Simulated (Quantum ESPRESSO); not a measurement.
# MgO (Periclase): third-order response

Aim: Raman and infrared lines of MgO (Periclase).

Program: Quantum ESPRESSO 8.0 development, patched. Level of theory: DFT LDA, scalar-relativistic, plane waves, PseudoDojo norm-conserving pseudopotentials. Results are calculated unless marked as measured.

**What experiment says.**

For MgO, rocksalt (polycrystalline end member, 300 K), “Disentangling orbital and spin exchange interactions for Co2+ on a rocksalt lattice” (2018, arxiv:1807.05012) gives, by powder X-ray diffraction: lattice constant a (cubic cell parameter) 4.2118 ± 0.0001 Å [room-temperature value].

“Infrared Optical Properties of Ferropericlase (Mg1-xFexO): Experiment and Theory” (2007, arxiv:0704.2267) reports for MgO, rocksalt, by infrared reflectance, oscillator fit (wedged single crystal slab, 295 K): ε∞ (high-frequency dielectric constant) 2.95 ± 0.1; infrared mode (TO phonon at Gamma (T1u)) 396.5 cm⁻¹.

The database entry behind the starting cell differs from later determinations by our own check (about 0.1 % long), so it need not match the best structure at ambient conditions.

## 1. Set-up

The structure is cubic, space group Fm-3m (No. 225). Conventional cell: a = 4.217 Å, b = 4.217 Å, c = 4.217 Å, α = 90.00°, β = 90.00°, γ = 90.00°. Nearest to Mg lie 6 O at 2.11 Å. Nearest to O lie 6 Mg at 2.11 Å. Farther neighbours and most contacts between anions are not listed.

## 2. A probe with smearing

A cheap run with smearing and empty bands tells whether the crystal has a gap, which decides between fixed occupations and smearing later on.

File probe.in:

```
&control
   calculation = 'scf'
   prefix = 'x'
   outdir = './tmp'
   pseudo_dir = './pseudo'
   tprnfor = .true.
   tstress = .true.
   verbosity = 'high'
/
&system
   ibrav = 0
   nat = 2
   ntyp = 2
   ecutwfc = 84.0
   occupations = 'smearing'
   smearing = 'gaussian'
   degauss = 0.01
/
&electrons
   conv_thr = 1.0d-07
   mixing_beta = 0.7
   electron_maxstep = 100
/
ATOMIC_SPECIES
 Mg     24.3050  Mg.upf
 O      15.9990  O.upf
CELL_PARAMETERS angstrom
    -2.108500000    0.000000000    2.108500000
     0.000000000    2.108500000    2.108500000
    -2.108500000    2.108500000    0.000000000
ATOMIC_POSITIONS crystal
 Mg     0.000000000   0.000000000   0.000000000
 O      0.500000000   0.500000000   0.500000000
K_POINTS automatic
 8 8 8 0 0 0
```

On the command line:

```console
$ OMP_NUM_THREADS=1 mpirun -n 4 pw.x -nk 4 -in probe.in > probe.out
```

Planned after this: relaxing the cell and atoms; ground state; zone-centre response; zone-centre analysis; sum rules set otherwise (asr crystal); sum rules set otherwise (asr no); modes along a direction of q (1 0 0). Settings of the main run: cutoff 84 Ry, 12×12×12 k-mesh, fixed occupations, response threshold 1.00e-18, field response on, Raman on, q point (0, 0, 0).

Before running: what should come out for the highest optical zone-centre mode and highest mode moved by the LO-TO term?

No mode is Raman active in this structure; the strongest infrared line lies at 409 cm⁻¹. At the LDA level the optical modes of MgO (Periclase) at the zone centre (no LO-TO term) lie at 409 cm⁻¹. Along the directions run, the highest mode that the macroscopic field moves lies at 717 cm⁻¹.

* volume per atom: 9.00 Å³
* gap on the k-mesh: 5.06 eV
* highest optical zone-centre mode (no LO-TO term): 409.2 cm⁻¹
* highest mode moved by the LO-TO term: 717.4 cm⁻¹
* mean high-frequency dielectric constant: 3.17
* largest Born charge in size (third of the trace): 1.97 e
* mean static dielectric constant: 9.75
* imaginary optical modes at the zone centre (no q mesh in this session): none

Lattice motion raises the mean dielectric constant from 3.172 to 9.752. The Born charge of Mg is 1.972 e against a formal charge of +2, close to the ionic value. The Lyddane-Sachs-Teller relation holds: (ωLO/ωTO)² is 3.07 and ε₀/ε∞ is 3.07. These are harmonic frequencies at zero temperature: anharmonic shifts and linewidths and thermal expansion are left out. The build is a development version in which the Raman tensors of release 7.5 are mended; dynmat.x leaves out the electro-optic term of LO lines.

Computed beside measured:

| quantity | measured | LDA PseudoDojo norm-conserving, Quantum ESPRESSO |
| --- | --- | --- |
| lattice constant a (Å) | 4.2118 | 4.160 (-1.2 %) |
| ε∞ (mean of the tensor) | 2.95 | 3.17 (+7.5 %) |
| infrared mode, TO phonon at Gamma (T1u) (cm⁻¹) | 396.5 | 409 (+3.2 %) |

Measured values from arxiv:1807.05012 (2018) and arxiv:0704.2267 (2007).

**Verdict.** The lattice constant a is off by -1.2 %: fair agreement. The ε∞ is off by +7.5 %: fair agreement. The infrared mode is off by +3.2 %: fair agreement. The grades are ours: good and fair within 0.7 and 1.5 % for the lattice constant a, 7 and 18 % for the ε∞ and 3 and 7 % for the infrared mode. For lattice constants and infrared mode the calculation has a static lattice, without zero-point motion or thermal expansion (measured at up to 300 K).

Wall times in the study that this comes from, which may hold more runs than are used here (LDA, MgO, 2 atoms), on shared hosts:

| program | run | k-mesh | cutoff | hardware | runs | wall time |
| --- | --- | --- | --- | --- | --- | --- |
| Quantum ESPRESSO's pw.x | SCF | 8×8×8 | 84 Ry | 4 MPI ranks of Intel Xeon at 2.70GHz | 1 | 3.5 s |
| Quantum ESPRESSO's pw.x | cell relaxation | 10×10×10 | 101 Ry | 4 MPI ranks of Intel Xeon at 2.70GHz | 1 | 21 s |
| Quantum ESPRESSO's pw.x | SCF | 12×12×12 | 84 Ry | 4 MPI ranks of Intel Xeon at 2.70GHz | 1 | 8.5 s |
| Quantum ESPRESSO's ph.x | phonons by linear response | 12×12×12 | 84 Ry | 4 MPI ranks of Intel Xeon at 2.70GHz | 1 | 4.6 min |
| Quantum ESPRESSO's dynmat.x | zone-centre modes, IR and Raman | 12×12×12 | 84 Ry | 1 thread of Intel Xeon at 2.70GHz | 4 | 0.66 to 0.69 s each |

Each time is that of one step. Some steps read the files of earlier runs, which need not all be listed here.

[Host names and launcher messages were left out of these logs when they were recorded.]

[Logs are printed without paths, hosts, clocks, repeated set-up lines and the standing remarks that a program may print on its own settings, such as how far it seeks lower states.]

[Hosts, paths, dates, database ids (printed as entryN), source tags and the programs' standing remarks are cut or masked in the printed files.]
